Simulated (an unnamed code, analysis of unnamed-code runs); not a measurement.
# Migration in LaSF (P4/nmm): V_S hop (4.1 Å), charge 0, part 2 of 2

Wanted: path and barrier of a jump of S in LaSF (P4/nmm) at charge 0. The case: V_S hop (4.1 Å), in a cell of 48 host atoms with 1 S taken out.

unnamed code; plane-wave PAW DFT, r2SCAN; nudged elastic band between two relaxed defect structures.

So far, barrier forward (eV): step 5 (nudged elastic band, charge 0, r2SCAN) 2.51; step 7 (barrier from single points, r2SCAN, denser k-mesh) 2.78.

## 8. Single point at the top of the path, r2SCAN

A single point at the top of the band gives the levels near the gap and the populations there.

This step: plane-wave PAW DFT, r2SCAN; single point of a defect supercell on a structure of the r2SCAN path.

File q0.top.probe/input.yaml:

```yaml
crystal:
  lattice:
    - [8.10939414, 0.0, 0.0]
    - [0.0, 8.10939414, 0.0]
    - [0.0, 0.0, 13.94175398]
  atoms:
    - { symbol: La, position: [-0.00763469, 0.24984094, 0.37676716] }
    - { symbol: La, position: [0.24945801, 0.00363906, 0.11757441] }
[... 4 atom lines left out ...]
    - { symbol: La, position: [-0.01028839, 0.24983722, 0.88691669] }
[... 2 atom lines left out ...]
    - { symbol: S, position: [-0.2505355, 0.24983979, 0.71831963] }
[... 1 atom line left out ...]
    - { symbol: F, position: [6.746e-05, 0.01991072, 0.5108449] }
[... 11 atom lines left out ...]
    - { symbol: F, position: [6.726e-05, 0.47976727, 0.51084603] }
[... 6 atom lines left out ...]
    - { symbol: La, position: [0.50921407, 0.24983731, 0.88691746] }
    - { symbol: La, position: [0.74946489, -0.01855757, 0.60724261] }
    - { symbol: S, position: [0.74946263, -0.03448995, 0.83437652] }
    - { symbol: F, position: [0.74945491, 0.24983903, 0.50254456] }
    - { symbol: F, position: [0.49887019, 0.01985506, 0.51083173] }
[... 7 atom lines left out ...]
    - { symbol: La, position: [0.74946477, 0.51823394, 0.60724173] }
    - { symbol: S, position: [0.74946317, 0.53416785, 0.83437886] }
[... 2 atom lines left out ...]
    - { symbol: F, position: [0.49887017, 0.47982614, 0.51083181] }
basis:
  ecutwfc: 500
  xc_grid: 2
hamiltonian:
  xc: r2scan
kpoints:
  mp_grid: { grid: [1, 1, 1] }
scf:
  occupations: { method: fermi_dirac, width: 0.01 }
  max_iter: 100
output:
  forces: true
  eigenvalues: true
  eigenstates: { localisation: true }
  populations: true
  write_density: true
  write_potential: true
  volumetric_format: npy
  elf: true
checkpoint:
  write: "../q0.top.probe.run"
  compress: false
  write_wavefunctions: false
  write_every: 100000
```

Command:

```sh
$ dft run input.yaml --threads 8 --pin off --max-ram 14131MiB --backend cpu --events-out ev --progress --plain --runs-dir out
```

Elapsed: 21 s, on 8 threads of Arm Neoverse N1, shared host; peak memory 1.5 GiB.

This step gave:

```
free energy : -126890.3363 eV
```

States next to the filling edge at the first k-point, on the run's own zero (eigenstates.tsv). The participation number counts the atoms that a state is spread over, of 47; bands count from 0.

```csv
spin,band,energy (eV),occupation,participation,largest share on,share
both,183,8.456,2.00,17.6,S4,0.10
both,184,8.687,2.00,10.9,S27,0.11
both,185,8.688,2.00,10.9,S3,0.11
both,186,8.881,2.00,7.2,S10,0.22
both,187,9.491,2.00,5.1,S10,0.34
both,188,10.696,2.00,25.3,La13,0.07
both,189,11.192,0.00,23.7,La8,0.07
both,190,11.536,0.00,25.5,La2,0.08
both,191,11.870,0.00,8.8,La8,0.22
both,192,12.077,0.00,15.1,La7,0.14
both,193,12.123,0.00,9.0,La7,0.20
```

Under r2SCAN at the zone centre alone, the highest filled state is spread over 25 of 47 atoms, and the lowest empty one, 0.50 eV above it, is spread over 24 of 47 atoms.

Löwdin populations of the atoms near the centre, and their excess over far atoms of the same element, which can also hold differences between inequivalent host sites (the log counts sites from 0):

```csv
atom,distance from the centre (Å),electrons,excess
S10,0.61,6.324,-0.066
La43,2.37,10.099,-0.047
La32,2.37,10.099,-0.047
F34,2.39,7.477,0.027
S44,3.21,6.375,-0.015
S33,3.21,6.375,-0.015
La7,3.55,10.024,-0.122
La31,3.55,10.024,-0.122
```

ELF in the bc plane at fractional x = 0.750, through the centre, with atoms of S and La and F within 0.45 Å of it. It is the smooth field of the valence electrons, not physical close to the nuclei.

Ten even steps from '_' (0.03) to '@' (0.86), each cell a mean:
```
______++%%%%%%%%++__________..++%%%%%%++..____
**==..__--++++--__..==****++--....::....--++**
@@@@##--________::##@@@@@@@@@@##::__::##@@@@@@
++@@%%==........==%%@@++..==@@@@++..++@@@@++..
##%%++::==####++::++%%##++##@@%%==..==%%@@##++
%%++::++@@%%%%@@**::==%%@@@@%%++..__..++%%@@@@
::..++@@%%....##@@++..::----::__________..----
**====%%@@####@@@@====**##**--__________--**##
**%%**--**####**--**%%**++%%@@==______==%%%%++
::%%%%::__....__..%%%%::..**@@++______++@@##..
@@@@++..++####++..==@@@@@@@@**::--++==::**@@@@
==....++@@####@@**__..====::..**%%##@@##::::==
______==%%%%%%%%++__________::%%%%##%%%%--____
++==..__::====::__..==++++::__::++**++::__::++
@@@@%%++..____..==%%@@@@@@@@**::______::**%%@@
--##@@%%==....==%%@@##--++@@@@##::__::##@@@@++
--##@@%%==....==%%@@##--==@@@@##::__::##@@@@==
@@@@%%++::____..++%%@@@@@@@@##==..__..==##@@@@
==--::____________::--====--..__________..::==
%%##==..__________==##%%%%**--__________--**%%
--##@@++________==@@##--==@@%%::______::%%@@==
::##@@++________==@@##::--%%%%::__....::##@@==
@@@@++..==****==..++@@@@@@##::--##%%##--::##@@
::..__++@@####@@**__..::::__::%%%%**%%%%--__::
```
Columns run along b (8.1 Å), rows up along c (13.9 Å). Atoms in or near the plane, at fractional coordinates: S at (0.25, 0.72), La at (0.00, 0.12), S at (0.00, 0.32), F at (0.25, 0.00), La at (0.98, 0.61), S at (0.97, 0.83), F at (0.25, 0.50), La at (0.50, 0.12), S at (0.50, 0.32), F at (0.75, 0.01), La at (0.52, 0.61), S at (0.53, 0.83), F at (0.75, 0.49).

Electrostatic potential energy in the bc plane at fractional x = 0.750, through the centre, with atoms of S and La and F within 0.45 Å of it. With pseudopotentials it is smooth inside the atoms' cores, unlike the true potential.

Ten even steps from '_' (-35 eV) to '@' (14 eV), each cell a mean:
```
@@@@@@@@**....++@@@@@@@@@@@@@@@@**==**@@@@@@@@
@@@@@@@@@@@@@@@@@@@@@@@@@@@@@@@@@@@@@@@@@@@@@@
**%%@@@@@@@@@@@@@@@@%%**++++%%@@@@@@@@@@%%**++
::==%%@@@@@@@@@@@@%%++::--::==%%@@@@@@%%==::--
::**@@@@@@@@@@@@@@@@**::::::++@@@@@@@@@@++::::
%%@@@@%%**----++%%@@@@%%##%%@@@@@@@@@@@@@@%%##
@@@@@@##::::::::**@@@@@@@@@@@@@@@@@@@@@@@@@@@@
++**%%%%++::::==##%%**++++**##%%@@@@@@%%##**++
__..++%%%%%%%%%%%%++..__..__--##%%@@%%##==__..
::__==##@@@@@@@@%%==__::==__::**%%@@%%##::__==
..--**%%@@####%%%%##--....::**%%%%%%%%%%**::..
##%%@@@@==____==@@@@%%####%%%%##--..::##%%%%##
@@@@@@@@##----**@@@@@@@@@@@@@@%%::__::%%@@@@@@
@@@@@@@@@@@@@@@@@@@@@@@@@@@@@@@@@@%%@@@@@@@@@@
**##@@@@@@@@@@@@@@@@%%**##%%@@@@@@@@@@@@@@%%##
::::**@@@@@@@@@@@@**::::::--%%@@@@@@@@@@%%==::
::::**@@@@@@@@@@@@**::::::--%%@@@@@@@@@@%%==::
**##@@@@@@@@@@@@@@@@##****%%@@@@@@@@@@@@@@%%**
%%%%@@@@@@@@@@@@@@@@%%%%%%@@@@@@@@@@@@@@@@@@%%
--==##%%@@@@@@@@%%##==----++##@@@@@@@@@@##++--
::__::##%%@@@@%%##--__::..__++%%@@@@@@%%++__..
--__::##%%@@@@%%##::__::..__==%%@@@@@@%%==__..
::==**%%@@%%%%@@%%**==::--++##%%##++##%%##++--
%%%%@@@@++____==@@@@%%%%%%%%@@##..__..##@@%%%%
```
Columns run along b (8.1 Å; values clipped at the 3rd and 97th percentile), rows up along c (13.9 Å). Atoms in or near the plane, at fractional coordinates: S at (0.25, 0.72), La at (0.00, 0.12), S at (0.00, 0.32), F at (0.25, 0.00), La at (0.98, 0.61), S at (0.97, 0.83), F at (0.25, 0.50), La at (0.50, 0.12), S at (0.50, 0.32), F at (0.75, 0.01), La at (0.52, 0.61), S at (0.53, 0.83), F at (0.75, 0.49).

Valence density in the bc plane at fractional x = 0.750, through the centre, with atoms of S and La and F within 0.45 Å of it. It is the smooth field of the valence electrons, not physical close to the nuclei.

Values in units of 1e0 e/Å³, 13 rows by 16 columns, each cell a mean:
```
0.1 0.1 0.3 2.2 3.3 0.7 0.1 0.1 0.1 0.1 0.2 1.2 1.7 0.4 0.1 0.1
0.8 0.4 0.1 0.1 0.1 0.1 0.3 0.7 0.7 0.8 0.5 0.2 0.1 0.3 0.8 0.7
0.8 0.5 0.3 0.4 0.5 0.3 0.3 0.8 0.8 0.9 0.5 0.1 0.1 0.3 0.8 0.8
0.2 0.3 0.7 1.0 0.8 1.0 0.4 0.2 0.3 0.2 0.1 0.0 0.0 0.1 0.2 0.3
1.3 0.9 0.5 0.6 0.6 0.5 0.6 1.2 1.4 1.2 0.5 0.1 0.1 0.2 1.0 1.4
1.4 0.8 0.3 0.7 0.9 0.3 0.5 1.3 1.4 1.2 0.5 0.4 0.4 0.4 1.0 1.4
0.1 0.1 0.5 4.6 6.9 1.3 0.1 0.1 0.1 0.1 0.5 4.7 7.0 1.4 0.2 0.1
0.3 0.2 0.1 0.2 0.3 0.1 0.2 0.3 0.3 0.2 0.2 0.4 0.5 0.2 0.2 0.3
0.8 0.9 0.3 0.1 0.1 0.2 0.7 0.9 0.7 0.9 0.3 0.1 0.1 0.2 0.7 0.9
0.7 0.5 0.2 0.1 0.0 0.1 0.3 0.7 0.7 0.5 0.2 0.1 0.0 0.1 0.3 0.7
0.9 0.5 0.1 0.1 0.1 0.1 0.3 0.8 0.9 0.6 0.2 0.1 0.1 0.1 0.4 0.8
1.5 1.4 0.4 0.1 0.1 0.2 0.9 1.6 1.5 1.4 0.4 0.1 0.1 0.2 1.1 1.6
0.5 0.3 0.4 3.1 4.6 1.0 0.3 0.5 0.5 0.3 0.5 4.2 6.1 1.3 0.3 0.5
```
Columns run along b (8.1 Å), rows up along c (13.9 Å). Atoms in or near the plane, at fractional coordinates: S at (0.25, 0.72), La at (0.00, 0.12), S at (0.00, 0.32), F at (0.25, 0.00), La at (0.98, 0.61), S at (0.97, 0.83), F at (0.25, 0.50), La at (0.50, 0.12), S at (0.50, 0.32), F at (0.75, 0.01), La at (0.52, 0.61), S at (0.53, 0.83), F at (0.75, 0.49).

The distance between the highest filled and the lowest empty level goes from 0.56 eV at the start to 0.50 eV at the top.

## 9. Band with another choice: wide smearing

A wide smearing tests how much the barrier leans on the occupations.

This step: plane-wave PAW DFT, r2SCAN; nudged elastic band between two relaxed defect structures.

File q0.try0/input.yaml:

```yaml
crystal:
  lattice:
    - [8.10939414, 0.0, 0.0]
    - [0.0, 8.10939414, 0.0]
    - [0.0, 0.0, 13.94175398]
  atoms:
    - { symbol: La, position: [-0.00030833, 0.24984059, 0.37980822] }
    - { symbol: La, position: [0.24915733, -0.00068973, 0.11921813] }
    - { symbol: S, position: [0.25120303, 0.00134348, 0.3295609] }
    - { symbol: S, position: [-0.00032133, 0.24984602, 0.17351074] }
    - { symbol: F, position: [0.24548228, 0.24984524, 0.00034314] }
    - { symbol: F, position: [-0.0003212, -0.00197691, -0.00714527] }
    - { symbol: La, position: [-0.00031936, 0.24983757, 0.88162181] }
    - { symbol: La, position: [0.24035254, -0.0094772, 0.61160528] }
    - { symbol: S, position: [0.2614264, 0.01159452, 0.81908557] }
    - { symbol: S, position: [-0.00031796, 0.24985069, 0.67198384] }
    - { symbol: F, position: [0.26719263, 0.24983088, 0.51622497] }
    - { symbol: F, position: [-0.00031237, -0.00261372, 0.50087488] }
    - { symbol: La, position: [-0.00032356, 0.74983581, 0.37630152] }
    - { symbol: La, position: [0.24916426, 0.50035026, 0.11921528] }
    - { symbol: S, position: [0.25121679, 0.4983186, 0.32956503] }
    - { symbol: S, position: [-0.00031689, 0.74984576, 0.17073217] }
    - { symbol: F, position: [0.24787304, 0.74981768, -0.00715162] }
    - { symbol: F, position: [-0.00032106, 0.50165314, -0.00715431] }
    - { symbol: La, position: [-0.00031969, 0.74983297, 0.88462597] }
    - { symbol: La, position: [0.24035683, 0.50916015, 0.61159053] }
    - { symbol: S, position: [0.26145884, 0.48805128, 0.81906769] }
    - { symbol: S, position: [-0.00032285, 0.74984242, 0.67526776] }
    - { symbol: F, position: [0.24728346, 0.74984565, 0.50086384] }
    - { symbol: F, position: [-0.00031101, 0.50230377, 0.50086209] }
    - { symbol: La, position: [0.49968379, 0.2498326, 0.38220191] }
    - { symbol: La, position: [0.75021491, -0.00068969, 0.11921892] }
    - { symbol: S, position: [0.74817651, 0.00134698, 0.32956486] }
    - { symbol: S, position: [0.49968803, 0.24983096, 0.17103109] }
    - { symbol: F, position: [0.75388658, 0.24984595, 0.00033694] }
    - { symbol: F, position: [0.49967604, -0.0043713, 0.00033948] }
    - { symbol: La, position: [0.49968026, 0.24982762, 0.90167717] }
    - { symbol: La, position: [0.75901058, -0.00947599, 0.61160247] }
    - { symbol: S, position: [0.73791732, 0.01159473, 0.81908374] }
    - { symbol: F, position: [0.73217209, 0.24983553, 0.51622676] }
    - { symbol: F, position: [0.49968437, 0.01758733, 0.51630543] }
    - { symbol: La, position: [0.49967809, 0.74984768, 0.37977037] }
    - { symbol: La, position: [0.75020943, 0.50034933, 0.11921539] }
    - { symbol: S, position: [0.74816425, 0.4983173, 0.32956767] }
    - { symbol: S, position: [0.49968513, 0.7498332, 0.17350019] }
    - { symbol: F, position: [0.75149491, 0.74981924, -0.00715266] }
    - { symbol: F, position: [0.49967502, 0.50402832, 0.00033766] }
    - { symbol: La, position: [0.49968027, 0.74982407, 0.88161815] }
    - { symbol: La, position: [0.75900655, 0.50915738, 0.61158959] }
    - { symbol: S, position: [0.73788825, 0.48805565, 0.81906818] }
    - { symbol: S, position: [0.4996811, 0.7498545, 0.67196948] }
    - { symbol: F, position: [0.75208413, 0.74984269, 0.50086415] }
    - { symbol: F, position: [0.49968151, 0.48208025, 0.51631243] }
basis:
  ecutwfc: 500
  xc_grid: 2
hamiltonian:
  xc: r2scan
kpoints:
  mp_grid: { grid: [1, 1, 1] }
scf:
  occupations: { method: gaussian, width: 0.2 }
  max_iter: 100
output:
  forces: true
neb:
  images: 5
  f_tol: 0.05
  climbing: true
  initial_path: linear
  max_iterations: 30
  order_check: false
  final_atoms:
    - { symbol: La, position: [-0.00076463, 0.24989919, 0.38220577] }
    - { symbol: La, position: [0.24974342, -0.0006524, 0.11919642] }
[... 4 atom lines left out ...]
    - { symbol: La, position: [-0.00074029, 0.24977573, 0.90166786] }
[... 2 atom lines left out ...]
    - { symbol: S, position: [-0.50071474, 0.24989566, 0.67198142] }
[... 1 atom line left out ...]
    - { symbol: F, position: [-0.00073469, 0.01799179, 0.51648878] }
[... 11 atom lines left out ...]
    - { symbol: F, position: [-0.00073663, 0.48193154, 0.51628215] }
[... 6 atom lines left out ...]
    - { symbol: La, position: [0.49926903, 0.24977585, 0.88162893] }
    - { symbol: La, position: [0.7399158, -0.00943659, 0.61160164] }
    - { symbol: S, position: [0.76103288, 0.01159879, 0.81904751] }
    - { symbol: F, position: [0.76657747, 0.24985299, 0.51610274] }
    - { symbol: F, position: [0.49925248, -0.00260768, 0.50088993] }
[... 7 atom lines left out ...]
    - { symbol: La, position: [0.73993149, 0.50917018, 0.61153974] }
    - { symbol: S, position: [0.76102353, 0.4880412, 0.81907489] }
[... 2 atom lines left out ...]
    - { symbol: F, position: [0.49926267, 0.50229072, 0.50087209] }
```

It took 17 min on 8 threads; peak memory 6 GiB.

The run converged with other settings, drawn as a test and not checked for convergence; the results below rest on the first set.

What was changed: wide smearing.

Its highest image lies 2.51 eV above the start; the sound band gave 2.51 eV.

Here the change did no harm: 2.505 eV against the band's 2.509 eV.

## 10. Outcome

| Quantity | Value |
| --- | --- |
| barrier forward | 2.51 eV |
| barrier backward | 2.51 eV |
| end less start | 0.00 eV |
| hop length | 4.06 Å |
| band iterations, as the log counts them | 8 |
| barrier from single points, r2SCAN, denser k-mesh | 2.78 eV |

In words: The top of the band lies 2.51 eV above the start and 2.51 eV above the end, which are alike in energy and neighbours. On the mesh of more k-points the top lies 2.78 eV above the start and 2.78 eV above the end, so the band's own sampling is not converged. At the top S10 stands 2.67 Å from its nearest La, 0.25 Å closer than at the start. The order of the top as a saddle was not checked for all atoms, so a bent path could be lower. Limits: sampling at the zone centre alone can move energies of charged and open-shell states by tenths of an eV or more in cells of this size; periodic copies of the defect are only 8.1 Å apart; spin–orbit coupling, which can matter with heavy atoms, is left out.

[Logs are printed without paths, hosts, clocks, repeated set-up lines and the standing remarks that a program may print on its own settings, such as how far it seeks lower states.]

[Hosts, paths, dates, database ids (printed as entryN), source tags and the programs' standing remarks are cut or masked in the printed files.]
